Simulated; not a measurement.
# V_O (0) in a 72-atom cell of SiO2 (P3_121)

Aim: the structure, spin and electronic states of V_O in SiO2 (P3_121) with charge 0. The model is a cell of 72 host atoms with 1 O taken out.

Method: plane-wave PAW DFT, PBEsol; relaxation of all atoms of a supercell; PAW set soft_1.

The cell holds 71 atoms: 24 Si and 47 O. Cell: a = 9.897 Å, b = 9.897 Å, c = 10.883 Å, α = 90.0°, β = 90.0°, γ = 120.0°. It derives from SiO2 (space group P3_121). Nearest the centre at fractional (0.294, 0.427, 0.559): Si10 at 1.62 Å, Si29 at 1.62 Å, O9 at 2.63 Å, O15 at 2.64 Å, O33 at 2.64 Å, O34 at 2.65 Å, O14 at 2.67 Å, O4 at 2.67 Å.

As a file:

```xyz
71
Lattice="9.8968 0.0000 0.0000 -4.9484 8.5709 0.0000 0.0000 0.0000 10.8826" Properties=species:S:1:pos:R:3 pbc="T T T"
Si    1.3106    2.2701    0.0000
Si   -1.1636    2.0154    3.6275
Si    2.3271    0.0000    1.8138
O     0.3011    1.7677    4.2735
O     0.7928    3.6623    0.6460
O    -1.0939    3.1409    2.4598
O     1.3803    1.1446    1.1678
O     3.2670    0.6231    2.9815
O     2.7753    2.5178    4.7953
Si    1.3106    2.2701    5.4413
Si   -1.1636    2.0154    9.0688
Si    2.3271    0.0000    7.2551
O     0.3011    1.7677    9.7148
O    -1.0939    3.1409    7.9011
O     1.3803    1.1446    6.6091
O     3.2670    0.6231    8.4228
O     2.7753    2.5178   10.2366
Si   -1.1636    6.5555    0.0000
Si   -3.6378    6.3008    3.6275
Si   -0.1471    4.2855    1.8138
O    -2.1731    6.0531    4.2735
O    -1.6814    7.9478    0.6460
O    -3.5681    7.4263    2.4598
O    -1.0939    5.4300    1.1678
O     0.7928    4.9086    2.9815
O     0.3011    6.8032    4.7953
Si   -1.1636    6.5555    5.4413
Si   -3.6378    6.3008    9.0688
Si   -0.1471    4.2855    7.2551
O    -2.1731    6.0531    9.7148
O    -1.6814    7.9478    6.0873
O    -3.5681    7.4263    7.9011
O    -1.0939    5.4300    6.6091
O     0.7928    4.9086    8.4228
O     0.3011    6.8032   10.2366
Si    6.2591    2.2701    0.0000
Si    3.7848    2.0154    3.6275
Si    7.2756    0.0000    1.8138
O     5.2495    1.7677    4.2735
O     5.7412    3.6623    0.6460
O     3.8545    3.1409    2.4598
O     6.3287    1.1446    1.1678
O     8.2155    0.6231    2.9815
O     7.7237    2.5178    4.7953
Si    6.2591    2.2701    5.4413
Si    3.7848    2.0154    9.0688
Si    7.2756    0.0000    7.2551
O     5.2495    1.7677    9.7148
O     5.7412    3.6623    6.0873
O     3.8545    3.1409    7.9011
O     6.3287    1.1446    6.6091
O     8.2155    0.6231    8.4228
O     7.7237    2.5178   10.2366
Si    3.7848    6.5555    0.0000
Si    1.3106    6.3008    3.6275
Si    4.8013    4.2855    1.8138
O     2.7753    6.0531    4.2735
O     3.2670    7.9478    0.6460
O     1.3803    7.4263    2.4598
O     3.8545    5.4300    1.1678
O     5.7412    4.9086    2.9815
O     5.2495    6.8032    4.7953
Si    3.7848    6.5555    5.4413
Si    1.3106    6.3008    9.0688
Si    4.8013    4.2855    7.2551
O     2.7753    6.0531    9.7148
O     3.2670    7.9478    6.0873
O     1.3803    7.4263    7.9011
O     3.8545    5.4300    6.6091
O     5.7412    4.9086    8.4228
O     5.2495    6.8032   10.2366
```

Screening for the image-charge correction: ε∞ = (2.49, 2.49, 2.52), ε0 = (4.63, 4.63, 4.85), computed on the host (DFPT, PBEsol).

The cell's shortest repeat is 9.9 Å.

- charge: 0
- total moment: none, the run has no spin polarisation
- energy gained in the first finished relaxation of this state as set up: 3.14 eV, from the randomly displaced start
- largest displacement from the ideal sites: 0.56 Å
- atoms nearest to the centre: Si 1.25, Si 1.41, O 2.14, O 2.41, O 2.45, O 2.46 Å

What this shows: At charge 0 the cell relaxes by 3.14 eV from its start (a figure that depends in part on that start) in its first finished relaxation; after the last one (PBEsol) atoms stand up to 0.56 Å from the ideal sites. The energy fell by 3.141 eV from the randomly displaced start; against the sites as typed, O33 ends farthest off, by 0.56 Å, once the mean shift is taken out. The character of the states at the filling edge was not obtained, because no run with that analysis finished for this charge. Limits: one k-point off the zone centre stands for the whole zone; PBEsol makes the gap too small and tends to spread out bound carriers.

What was the input of the first run?

The input that was used:

Contents of q0.relax/input.yaml:

```yaml
crystal:
  lattice:
    - [4.94841373, 0.0, 0.0]
    - [-2.47420687, 4.285452, 0.0]
    - [0.0, 0.0, 5.44132167]
  atoms:
    - { symbol: Si, position: [0.529715, 0.529715, 0.0] }
    - { symbol: Si, position: [0.0, 0.470285, 0.666667] }
    - { symbol: Si, position: [0.470285, 0.0, 0.333333] }
    - { symbol: O, position: [0.267082, 0.412487, 0.785389] }
    - { symbol: O, position: [0.587513, 0.854595, 0.118722] }
    - { symbol: O, position: [0.145405, 0.732918, 0.452055] }
    - { symbol: O, position: [0.412487, 0.267082, 0.214611] }
    - { symbol: O, position: [0.732918, 0.145405, 0.547945] }
    - { symbol: O, position: [0.854595, 0.587513, 0.881278] }
  supercell: [2, 2, 2]
  defects: [{ vacancy: 13 }]
basis:
  ecutwfc: 420
  xc_grid: 2
hamiltonian:
  xc: pbesol
  pseudopotentials: { kind: paw, paw: { folder: soft_1 }, xc_functional: pbe }
kpoints:
  mp_grid: { grid: [1, 1, 1], shift: [0.25, 0.25, 0.25] }
scf:
  occupations: { method: fixed }
  max_iter: 80
output:
  forces: true
  charged_corrections:
    epsilon: [2.49, 2.49, 2.52]
    static_epsilon: [4.63, 4.63, 4.85]
    defect_position: [0.293757, 0.427297, 0.559361]
relax:
  f_tol: 0.015
  max_steps: 60
  random_displacement: { amplitude: 0.04, seed: 1791 }
checkpoint:
  write: "../q0.relax.run"
  compress: false
  write_wavefunctions: true
  write_every: 100000
```

Run with:

```bash
$ dft run input.yaml --threads 32 --pin off --max-ram 84787MiB --backend cuda --events-out ev --progress --plain --runs-dir out --max-vram 78GiB
```

Wall times in the study that this comes from, which may hold more runs than are used here (PBEsol, Si24O47, 71 atoms, cutoff 420 eV), all on 1 × NVIDIA GB200 (shared by up to 2 runs) with 32 threads of Arm Neoverse V2, shared host:

| run | k-mesh | runs | wall time |
| --- | --- | --- | --- |
| relaxation of atoms | 1×1×1 | 1 | 4.1 s |
| SCF, from a saved state | 1×1×1 | 2 | 1.1 to 1.3 s each |
| SCF, from a saved state | 2×2×2 | 2 | 1.5 to 2.5 s each |
| SCF, from a saved state | 3×3×3 | 1 | 3.1 s |
| SCF, from a saved state | 4×4×4 | 1 | 5.7 s |

Each time is that of one step. Some steps read the files of earlier runs, which need not all be listed here.

[Logs are printed without paths, hosts, clocks, repeated set-up lines and the standing remarks that a program may print on its own settings, such as how far it seeks lower states.]

[Hosts, paths, dates, database ids (printed as entryN), source tags and the programs' standing remarks are cut or masked in the printed files.]

[A defect's name tells the site on which it was built; relaxed atoms can leave that site.]

[For some hosts the program warned that the k-mesh of the response run may be too coarse for force constants and the static dielectric constant; such warnings are not shown here.]
